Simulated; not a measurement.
## GdGe2Rh2: which magnetic order is lowest

A self-consistent run ends on one state, which hangs on the start. Several orders of GdGe2Rh2 are therefore started and their energies compared.

Calculated with an electronic-structure code; PBE with U = 6 eV on Gd f; plane-wave spin-polarised DFT, collinear, default PAW files, self-consistent single point.

In doubt: couplings from runs with rigid moments are approximate, which bears on exchange couplings and what follows from them.

### Step 1. Set-up

The structure is tetragonal, space group I4/mmm (No. 139). Conventional cell: a = 4.121 Å, b = 4.121 Å, c = 10.366 Å, α = 90.00°, β = 90.00°, γ = 90.00°. Gd has 8 Ge at 3.18 Å and 8 Rh at 3.31 Å nearest. Ge has 4 Rh at 2.45 Å and 1 Ge at 2.54 Å and 4 Gd at 3.18 Å nearest. Nearest to Rh lie 4 Ge at 2.45 Å and 4 Rh at 2.91 Å and 4 Gd at 3.31 Å. Farther neighbours are not listed.

### Step 2. Run 1 (ferro +)

The first start has every moment pointing the same way.

File input.yaml:

```yaml
crystal:
  lattice:
    - [-2.06055207, 2.06055207, 5.18318019]
    - [2.06055207, -2.06055207, 5.18318019]
    - [2.06055207, 2.06055207, -5.18318019]
  atoms:
    - { symbol: Gd, position: [0.0, 0.0, 0.0], spin: 7.0 }
    - { symbol: Ge, position: [0.62270181, 0.62270181, 0.0] }
    - { symbol: Ge, position: [0.37729819, 0.37729819, 0.0] }
    - { symbol: Rh, position: [0.75, 0.25, 0.5] }
    - { symbol: Rh, position: [0.25, 0.75, 0.5] }
magnetization:
  spin_polarized: true
kpoints:
  mp_grid: { grid: [12, 12, 12] }
hamiltonian:
  xc: pbe
  hubbard:
    sites: [{ species: Gd, l: f, u_eff: 6.0 }]
    projectors: ortho-atomic
scf:
  occupations: { method: fermi_dirac, width: 0.1 }
checkpoint:
  write: ground.run
  compress: false
  write_wavefunctions: false
  write_every: 100000
```

The run is started by

```
$ dft run input.yaml --threads 4 --pin off --max-ram 8192MiB --backend cpu --events-out ev --progress --plain --runs-dir out
```

Numbers of over 12 decimals in the logs are rounded to 6 here.

The program printed:

```text
basis.fft_grid_basis auto: the FFT boxes are laid along the combinations [[1, 0, 1], [0, 1, 1], [0, 0, 1]] of the cell's own vectors, 4.121, 4.121 and 5.946 Å long. The dense box has 30×30×40 points. Along the cell's own vectors, as sized, it would have 40×40×40, 1.78 times as many. Of the 16 symmetry operations that the crystal satisfies within crystal.symmetry.tolerance (time reversal apart; of a slab, those that k [...]
Engine: dft, aarch64-unknown-linux-gnu
Pseudopotentials: kind: paw
Pseudopotential: Gd, paw, valence charge 18, recommended cutoff 420 eV (normal), Gd.paw
Pseudopotential: Ge, paw, valence charge 14, recommended cutoff 420 eV (normal), Ge.paw
Pseudopotential: Rh, paw, valence charge 17, recommended cutoff 420 eV (normal), Rh.paw
Functional definition: PBE
  parameter kappa = 0.804
  parameter beta = 0.066725
  exchange = pbe_x(kappa = kappa, mu = beta*pi^2/3)
  correlation = pbe_c(beta = beta)
Crystal: 5 atoms, lattice volume = 88.029 Å³
Basis set: ecut = 420 eV, 1693 PW (Γ), FFT grids on a1+a3, a2+a3, a3
Bands: 53, of which v1, the nominal top of the filled ones, is band 40 counted from 1 (39 counted from 0)
Symmetry: 16 space group operations
Space group: I4/mmm (ITA 139), of the structure as read, at distance tolerance 4.4e-5 Å
Magnetic group: BNS 139.531 (UNI 1191), of the structure as read, at distance tolerance 4.4e-5 Å
k-points: 163 of 1728
Non-local potential: Gd, projectors of the file, l = 0: 3, l = 1: 2, l = 2: 2, l = 3: 3
Non-local potential: Ge, projectors of the file, l = 0: 2, l = 1: 2, l = 2: 3, l = 3: 1
Non-local potential: Rh, projectors of the file, l = 0: 3, l = 1: 2, l = 2: 2, l = 3: 1
PAW form: soft (Blöchl's): semilocal exchange-correlation on the pseudo side does not see the compensation charge
PAW one-centre angular grid: Gd, 590 points (default); XC on 64 Gauss nodes
PAW one-centre angular grid: Ge, 590 points (default); XC on 64 Gauss nodes
PAW one-centre angular grid: Rh, 590 points (default); XC on 64 Gauss nodes
Initial density: superposition of atomic densities (chi_scale 0.1, normalization cell, long waves kept (reshape's long-wave potential 0.00 eV rms))
Starting moments: Σ|m| = 7 μB on 1 of 5 sites
Initial wavefunctions: pseudopotential atomic-orbital guess
Functional: x = pbe(κ = 0.804, μ = 0.219515), c = pbe(β = 0.066725)
SCF iter   1: F=—  HF=-30736.171609 eV  |F-HF|=—  |Δ(HF+E_count)|=         —  Δρ=7.77e-2 (↑7.77e-2 ↓7.56e-2)  dr2=3.56e1  dr2_m=1.44e-1  M=7.084 μB ∫|m|=7.199 μB  β_m=0.30  ethr=3.10e-3  ⟨swp⟩=6.1  Hψ=57032  notcnv=0  defer=2
Mixer restart at iter 1: flushing history
preconditioner: auto → Kerker (q_TF=auto, 2.685 Å⁻¹)  [metal: Δε(μ)=0.009 eV  Ē_g=15.030 eV  σ=0.100 eV  W_gap=0.02  n_scr=32 (ndim 8)  ℏωp=31.2 eV  f_vac=0.000  D(μ)=4.42/eV (n_scr^D=32)]
spin=Collinear: Kerker preconditioning applied to the charge; magnetization (m = ρ↑ − ρ↓) channel mixes plain (no charge-response kernel on spin).
SCF iter   2: F=—  HF=-30731.934168 eV  |F-HF|=—  |Δ(HF+E_count)|=    4.24e0  Δρ=3.11e-2 (↑2.81e-2 ↓3.11e-2)  dr2=3.54e0  dr2_m=1.41e-1  M=7.103 μB ∫|m|=7.180 μB  β_m=0.36  ethr=3.10e-3  ⟨swp⟩=3.0  Hψ=38304  notcnv=0  defer=298
SCF iter   3: F=—  HF=-30731.676792 eV  |F-HF|=—  |Δ(HF+E_count)|=   2.57e-1  Δρ=1.87e-2 (↑1.23e-2 ↓1.87e-2)  dr2=3.23e-1  dr2_m=1.01e-1  M=7.175 μB ∫|m|=7.235 μB  β_m=0.68  ethr=3.10e-3  ⟨swp⟩=2.3  Hψ=25598  notcnv=0  defer=478
SCF iter   4: F=—  HF=-30732.208765 eV  |F-HF|=—  |Δ(HF+E_count)|=   5.32e-1  Δρ=5.51e-3 (↑3.90e-3 ↓5.51e-3)  dr2=8.32e-2  dr2_m=8.04e-4  M=7.239 μB ∫|m|=7.307 μB  β_m=0.65  ethr=4.04e-4  ⟨swp⟩=2.0  Hψ=34872  notcnv=0  defer=561
SCF iter   5: F=—  HF=-30732.204770 eV  |F-HF|=—  |Δ(HF+E_count)|=   4.00e-3  Δρ=1.74e-3 (↑1.74e-3 ↓1.27e-3)  dr2=1.25e-2  dr2_m=9.44e-5  M=7.249 μB ∫|m|=7.322 μB  β_m=0.81  ethr=1.04e-4  ⟨swp⟩=2.5  Hψ=31939  notcnv=0  defer=565
SCF iter   6: F=—  HF=-30732.201284 eV  |F-HF|=—  |Δ(HF+E_count)|=   3.49e-3  Δρ=8.16e-4 (↑4.90e-4 ↓8.16e-4)  dr2=2.13e-3  dr2_m=3.83e-5  M=7.250 μB ∫|m|=7.324 μB  β_m=0.80  ethr=1.57e-5  ⟨swp⟩=2.0  Hψ=27000  notcnv=0  defer=563
SCF iter   7: F=—  HF=-30732.200856 eV  |F-HF|=—  |Δ(HF+E_count)|=   4.29e-4  Δρ=2.05e-4 (↑1.70e-4 ↓2.05e-4)  dr2=1.54e-4  dr2_m=1.25e-6  M=7.253 μB ∫|m|=7.328 μB  β_m=0.90  ethr=2.66e-6  ⟨swp⟩=2.0  Hψ=29309  notcnv=0  defer=565
SCF iter   8: F=—  HF=-30732.200888 eV  |F-HF|=—  |Δ(HF+E_count)|=   3.17e-5  Δρ=1.11e-4 (↑1.04e-4 ↓1.11e-4)  dr2=3.25e-5  dr2_m=7.50e-7  M=7.254 μB ∫|m|=7.330 μB  β_m=0.76  ethr=1.92e-7  ⟨swp⟩=2.0  Hψ=27644  notcnv=0  defer=565
SCF iter   9: F=—  HF=-30732.200866 eV  |F-HF|=—  |Δ(HF+E_count)|=   2.14e-5  Δρ=5.01e-5 (↑4.74e-5 ↓5.01e-5)  dr2=5.97e-6  dr2_m=7.84e-8  M=7.255 μB ∫|m|=7.330 μB  β_m=0.85  ethr=4.06e-8  ⟨swp⟩=2.0  Hψ=27687  notcnv=0  defer=565
SCF iter  10: F=—  HF=-30732.200865 eV  |F-HF|=—  |Δ(HF+E_count)|=   1.09e-6  Δρ=1.39e-5 (↑1.11e-5 ↓1.39e-5)  dr2=1.01e-6  dr2_m=3.33e-8  M=7.255 μB ∫|m|=7.330 μB  β_m=0.92  ethr=7.47e-9  ⟨swp⟩=2.0  Hψ=24435  notcnv=0  defer=565
SCF iter  11: F=—  HF=-30732.200865 eV  |F-HF|=—  |Δ(HF+E_count)|=   3.21e-8  Δρ=8.58e-6 (↑8.58e-6 ↓8.40e-6)  dr2=2.86e-7  dr2_m=8.96e-10  M=7.255 μB ∫|m|=7.330 μB  β_m=0.84  ethr=1.26e-9  ⟨swp⟩=2.0  Hψ=27792  notcnv=0  defer=565
SCF iter  12: F=-30732.200865 eV  HF=-30732.200865 eV  |F-HF|=6.50e-8  |Δ(HF+E_count)|=   4.23e-8  Δρ=3.47e-6 (↑3.45e-6 ↓3.47e-6)  dr2=8.17e-8  dr2_m=2.71e-11  M=7.255 μB ∫|m|=7.330 μB  ethr=1.25e-10  ⟨swp⟩=1.7  Hψ=50031  notcnv=0
SCF 1 converged in 12 iterations: F = -30732.200865 eV  dr2 = 8.17e-8
  greatest PAW one-centre occupation: 1.000 electrons in one spin orbital (limit 2), on the Rh atom at site 4 (counted from 0), in its partial waves of l = 0
SCF converged after 12 iterations
Magnetization: 7.2546 μB (43.6273 up, 36.3727 down)
Absolute magnetization: 7.3282 μB (∫|ρ↑−ρ↓|, with the PAW one-centre terms)
Spin contamination: 0.0587 ħ² per cell (⟨S²⟩ above its minimum at these occupations)
Per-site moments (μB) at R_I (Å): [(7.115385, 1.311572), (-0.00681193, 1.009342), (-0.00681193, 1.009342), (0.00484504, 1.009342), (0.00484504, 1.009342)]
Free energy (F): -30732.200865 eV
Harris-Foulkes:  -30732.200865 eV  (|F-HF|=6.50e-8)
Internal energy: -30732.121353 eV  (E = F + TS)
E sigma→0 (E₀):  -30732.161109 eV
Entropy (-TS):   -0.079512 eV (-15.902 meV/atom)
Fermi energy:    16.593900 eV
--- Per-component energies (eV) ---
  E_band       = -424.793507
  E_kinetic    = 1782.956886
  E_local      = -9928.523726  (includes V_loc(G=0)·N_el)
  E_nonlocal   = 1833.438435
  E_hartree    = 4064.201592
  E_xc         = -833.306951
  E_vxc        = -946.176648  (∫ρ·V_xc dr)
  E_hubbard    = 0.098463  (on-site DFT+U / exact-exchange correction)
  E_vhub       = -20.860746  (the Hubbard potential's part of the band-sum identity)
  E_paw        = -17663.817317  (= ΣΔE_a)
  E_vpaw       = -1274.049812  (= ΣTr[D̂ρ^β])
  E_aug_tail   = 0.002498  (compensation charges beyond the density's cutoff)
  E_ewald      = -9987.171232
  E_smearing   = -0.079512  (= −TS)
  E_closure    = 0.000000  (closes the sum)
  Σ components = -30732.200865   (vs F -30732.200865, Δ=0.00e0)
Occupation matrices written to <dir>
```

The job ended after 37 s (4 threads of Arm Neoverse V1, shared host; peak memory 1.5 GiB; 2.4 min of CPU time).

Site moment by atom:

```
atom  site moment (μB)
 Gd1              7.12
 Ge2             -0.01
 Ge3             -0.01
 Rh4              0.00
 Rh5              0.00
```

The run ends ferromagnetic, with moments up to 7.12 μB.

### Step 3. Order 2, typed as antiferro q=(0,0,1/2) +−

Wavevectors q are in fractions of the reciprocal vectors of the first cell as typed.

Opposed moments come next; the k mesh has the same density, so that energies compare.

The cell is doubled to 10 atoms to hold this order.

input.yaml, the sections that differ from step 2:

```yaml
crystal:
  lattice:
    - [-2.06055207, 2.06055207, 5.18318019]
    - [2.06055207, -2.06055207, 5.18318019]
    - [4.12110414, 4.12110414, -10.36636038]
  atoms:
    - { symbol: Gd, position: [0.0, 0.0, 0.0], spin: 7.0 }
    - { symbol: Gd, position: [0.0, 0.0, 0.5], spin: -7.0 }
    - { symbol: Ge, position: [0.62270181, 0.62270181, 0.0] }
    - { symbol: Ge, position: [0.62270181, 0.62270181, 0.5] }
    - { symbol: Ge, position: [0.37729819, 0.37729819, 0.0] }
    - { symbol: Ge, position: [0.37729819, 0.37729819, 0.5] }
    - { symbol: Rh, position: [0.75, 0.25, 0.25] }
    - { symbol: Rh, position: [0.75, 0.25, 0.75] }
    - { symbol: Rh, position: [0.25, 0.75, 0.25] }
    - { symbol: Rh, position: [0.25, 0.75, 0.75] }
kpoints:
  mp_grid: { grid: [12, 12, 6] }
# magnetization, hamiltonian, scf, checkpoint: as in step 2
```

The program printed:

```text
[...]
Crystal: 10 atoms, lattice volume = 176.057 Å³
Basis set: ecut = 420 eV, 3419 PW (Γ), FFT grids on a1+a2+a3, a2, −a1+a2
Bands: 105, of which v1, the nominal top of the filled ones, is band 80 counted from 1 (79 counted from 0)
Symmetry: 8 space group operations
[...]
k-points: 154 of 864
[...]
Starting moments: Σ|m| = 14 μB on 2 of 10 sites
Starting magnetic order: antiferromagnet; a translation exchanges its spin sublattices: spin-degenerate at every k-point
[...]
SCF iter   1: F=—  HF=-61472.378746 eV  |F-HF|=—  |Δ(HF+E_count)|=         —  Δρ=7.67e-2 (↑7.67e-2 ↓7.67e-2)  dr2=7.13e1  dr2_m=3.00e-1  M=0.000 μB ∫|m|=14.609 μB  β_m=0.30  ethr=3.10e-3  ⟨swp⟩=5.8  Hψ=54260  notcnv=0  defer=123
[...]
SCF iter  13: F=-61464.412011 eV  HF=-61464.412011 eV  |F-HF|=1.14e-8  |Δ(HF+E_count)|=   8.60e-9  Δρ=1.02e-6 (↑1.02e-6 ↓1.02e-6)  dr2=1.60e-8  dr2_m=3.02e-11  M=0.000 μB ∫|m|=14.755 μB  ethr=6.25e-11  ⟨swp⟩=2.1  Hψ=29065  notcnv=0
SCF 1 converged in 13 iterations: F = -61464.412011 eV  dr2 = 1.60e-8
[...]
SCF converged after 13 iterations
Magnetization: 0.0000 μB (80.0000 up, 80.0000 down)
Absolute magnetization: 14.7562 μB (∫|ρ↑−ρ↓|, with the PAW one-centre terms)
[...]
Per-site moments (μB) at R_I (Å): [(7.127302, 1.311572), (-7.127302, 1.311572), (4.593682807849476e-5, 1.009342), (-4.593682807833116e-5, 1.009342), (4.5936828078275575e-5, 1.009342), (-4.593682807833151e-5, 1.009342), (-5.907735846254544e-17, 1.009342), (1.9739530426777583e-17, 1.009342), (5.397329012362374e-17, 1.009342), (-3.10771723048948e-17, 1.009342)]
Free energy (F): -61464.412011 eV
[...]
Internal energy: -61464.260028 eV  (E = F + TS)
E sigma→0 (E₀):  -61464.336020 eV
Entropy (-TS):   -0.151983 eV (-15.198 meV/atom)
Fermi energy:    16.589473 eV
[...]
Occupation matrices written to <dir>
```

Wall time 2.3 min (4 threads); peak memory 4.2 GiB; 8.8 min of CPU time.

Site moment by atom:

| atom | site moment (μB) |
| --- | --- |
| Gd1 | 7.13 |
| Gd2 | -7.13 |
| Ge3 | 0.00 |
| Ge4 | 0.00 |
| Ge5 | 0.00 |
| Ge6 | 0.00 |
| Rh7 | 0.00 |
| Rh8 | 0.00 |
| Rh9 | 0.00 |
| Rh10 | 0.00 |

The run ends antiferromagnetic, with moments up to 7.13 μB, 1.03 meV an atom below the first run in free energy.

### Step 4. Start 3: antiferro q=(0,1/2,0) +−

A self-consistent run from these starting moments shows which magnetic state they lead to.

The cell is doubled to 10 atoms to hold this order.

This run holds the same structure in another cell (b 5.946 → 11.892 Å, c 11.892 → 5.946 Å).

input.yaml, the sections that differ from step 3:

```yaml
crystal:
  lattice:
    - [-2.06055207, 2.06055207, 5.18318019]
    - [4.12110414, -4.12110414, 10.36636038]
    - [2.06055207, 2.06055207, -5.18318019]
  atoms:
    - { symbol: Gd, position: [0.0, 0.0, 0.0], spin: 7.0 }
    - { symbol: Gd, position: [0.0, 0.5, 0.0], spin: -7.0 }
    - { symbol: Ge, position: [0.62270181, 0.311350905, 0.0] }
    - { symbol: Ge, position: [0.62270181, 0.811350905, 0.0] }
    - { symbol: Ge, position: [0.37729819, 0.188649095, 0.0] }
    - { symbol: Ge, position: [0.37729819, 0.688649095, 0.0] }
    - { symbol: Rh, position: [0.75, 0.125, 0.5] }
    - { symbol: Rh, position: [0.75, 0.625, 0.5] }
    - { symbol: Rh, position: [0.25, 0.375, 0.5] }
    - { symbol: Rh, position: [0.25, 0.875, 0.5] }
kpoints:
  mp_grid: { grid: [12, 6, 12] }
# magnetization, hamiltonian, scf, checkpoint: as in step 3
```

The program printed:

```text
[...]
Crystal: 10 atoms, lattice volume = 176.057 Å³
Basis set: ecut = 420 eV, 3421 PW (Γ), FFT grids on a1+a3, a2+2a3, a3
Bands: 105, of which v1, the nominal top of the filled ones, is band 80 counted from 1 (79 counted from 0)
Symmetry: 4 space group operations
[...]
k-points: 242 of 864
[...]
Starting moments: Σ|m| = 14 μB on 2 of 10 sites
[...]
Free energy (F): -61464.399280 eV
[...]
Internal energy: -61464.235832 eV  (E = F + TS)
E sigma→0 (E₀):  -61464.317556 eV
Entropy (-TS):   -0.163449 eV (-16.345 meV/atom)
Fermi energy:    16.591022 eV
[...]
Occupation matrices written to <dir>
[key lines of the parts left out:]
SCF converged after 13 iterations
Magnetization: 0.0000 μB (80.0000 up, 80.0000 down)
```

It took 3.7 min on 4 threads; peak memory 5.8 GiB.

Site moment by atom:

```
atom  site moment (μB)
 Gd1              7.11
 Gd2             -7.11
 Ge3              0.00
 Ge4              0.00
 Ge5              0.00
 Ge6              0.00
 Rh7             -0.01
 Rh8              0.01
 Rh9              0.01
Rh10             -0.01
```

The run ends antiferromagnetic, with moments up to 7.11 μB, 0.245 meV an atom above the first run in free energy.

### Step 5. Run 4 (antiferro q=(1/2,1/2,1/2) +−)

The density is converged from the given moments; the state reached depends on that start.

The cell is doubled to 10 atoms to hold this order.

This run holds the same structure in another cell (a 5.946 → 11.892 Å, b 11.892 → 10.366 Å, c 5.946 → 4.121 Å, α 139.4 → 90.0°, β 139.4 → 69.7°, γ 58.7 → 29.3°).

input.yaml, the sections that differ from step 4:

```yaml
crystal:
  lattice:
    - [-4.12110414, 4.12110414, 10.36636038]
    - [0.0, 0.0, 10.36636038]
    - [0.0, 4.12110414, 0.0]
  atoms:
    - { symbol: Gd, position: [0.0, 0.0, 0.0], spin: 7.0 }
    - { symbol: Gd, position: [0.5, 0.0, 0.0], spin: -7.0 }
    - { symbol: Ge, position: [0.0, 0.62270181, 0.0] }
    - { symbol: Ge, position: [0.5, 0.62270181, 0.0] }
    - { symbol: Ge, position: [0.0, 0.37729819, 0.0] }
    - { symbol: Ge, position: [0.5, 0.37729819, 0.0] }
    - { symbol: Rh, position: [0.0, 0.25, 0.5] }
    - { symbol: Rh, position: [0.5, 0.25, 0.5] }
    - { symbol: Rh, position: [0.5, 0.75, 0.5] }
    - { symbol: Rh, position: [0.0, 0.75, 0.5] }
kpoints:
  mp_grid: { grid: [6, 12, 12] }
# magnetization, hamiltonian, scf, checkpoint: as in step 4
```

The program printed:

```text
[...]
Crystal: 10 atoms, lattice volume = 176.057 Å³
Basis set: ecut = 420 eV, 3411 PW (Γ), FFT grids on a1−a2−a3, a2, a3
Bands: 105, of which v1, the nominal top of the filled ones, is band 80 counted from 1 (79 counted from 0)
[... 1 set-up line left out ...]
[...]
k-points: 100 of 864
[...]
Starting moments: Σ|m| = 14 μB on 2 of 10 sites
[...]
Free energy (F): -61464.421775 eV
[...]
Internal energy: -61464.273166 eV  (E = F + TS)
E sigma→0 (E₀):  -61464.347471 eV
Entropy (-TS):   -0.148610 eV (-14.861 meV/atom)
Fermi energy:    16.584486 eV
[...]
Occupation matrices written to <dir>
[key lines of the parts left out:]
SCF converged after 13 iterations
Magnetization: 0.0000 μB (80.0000 up, 80.0000 down)
```

The job ended after 92 s (4 threads; peak memory 3 GiB).

The run ends antiferromagnetic, with moments up to 7.14 μB, 2.00 meV an atom below the first run in free energy.

### Step 6. The states side by side

Lowest of the starts tried; no proof of the ground state. Ranking, by row:

```
                 typed order        final state  order kept  energy over the lowest (meV an atom)  energy (meV a magnetic atom)  largest moment (μB)  net moment (μB a cell)  atoms
antiferro q=(1/2,1/2,1/2) +-  antiferromagnetic         yes                                     0                             0                 7.14                       0     10
    antiferro q=(0,0,1/2) +-  antiferromagnetic         yes                                 0.976                         4.882                7.127                       0     10
                     ferro +      ferromagnetic         yes                                 2.005                         10.02                7.115                   7.255      5
    antiferro q=(0,1/2,0) +-  antiferromagnetic         yes                                  2.25                         11.25                7.107                       0     10
```

### Step 7. Check by the couplings

Couplings from a run on the lowest state (rigid moments), for some of the shells:

```csv
pair,distance (Å),mean J (meV),range within the shell (meV)
Gd–Gd,4.12,0.0558,0
Gd–Gd,5.83,0.515,0
Gd–Gd,5.95,-0.430,0
Gd–Gd,8.24,0.124,0
Gd–Gd,8.33,-0.0259,0
Gd–Gd,9.22,0.00467,0
Gd–Gd,10.16,9.7e-4,0
Gd–Gd,10.37,0.00783,0
```

With E = −Σ J e·e over ordered pairs, summed pair by pair out to 11.72 Å, the orders cost (meV a magnetic atom):

```csv
typed order,self-consistent,from the couplings
"antiferro q=(1/2,1/2,1/2) +-",0.0,0.0
"antiferro q=(0,0,1/2) +-",4.9,4.0
ferro +,10.0,7.3
"antiferro q=(0,1/2,0) +-",11.2,8.0
```

### Step 8. Outcome

```json
{
 "lowest state found": "antiferromagnetic (typed antiferro q=(1/2,1/2,1/2) +−)",
 "largest site moment in that state": "7.14 μB",
 "net moment a cell in that state": "0 μB",
 "next state": "antiferromagnetic, 4.88 meV a magnetic atom higher"
}
```

**Reading.** Of the runs that finished, the antiferromagnetic state from the start «antiferro q=(1/2,1/2,1/2) +−» lies lowest, with moments up to 7.14 μB, 4.9 meV a magnetic atom below the next, another antiferromagnetic state. The moments on Gd change by no more than 1 % between the orders, so they keep their size. The couplings rank the orders as the self-consistent runs do; the largest miss is 3.28 meV, on an order at 11.2 meV. These are free energies at a smearing of 0.1 eV.

What this leaves open: Only free energies at a smearing of 0.1 eV are compared; with states at the Fermi level the differences shift at zero width. Only the starts of this study were tried; further patterns, canted and longer-period orders are not in the ranking. The cell is a computed entry of a database, at its computed volume; whether it is the phase that this substance takes at low temperature was not checked, so the results belong to this structure alone. The 4f shell is half filled, so it carries no orbital moment to first order.

[Logs and program files are shortened in this print: banners, set-up blocks, solver, clock and traceback lines can be left out without a mark of their own.]

[Logs are printed without paths, hosts, clocks, repeated set-up lines and the standing remarks that a program may print on its own settings, such as how far it seeks lower states.]

[Hosts, paths, dates, database ids (printed as entryN), source tags and the programs' standing remarks are cut or masked in the printed files.]

[Where a cell is said to come from a database of computed structures, the database is the Materials Project.]
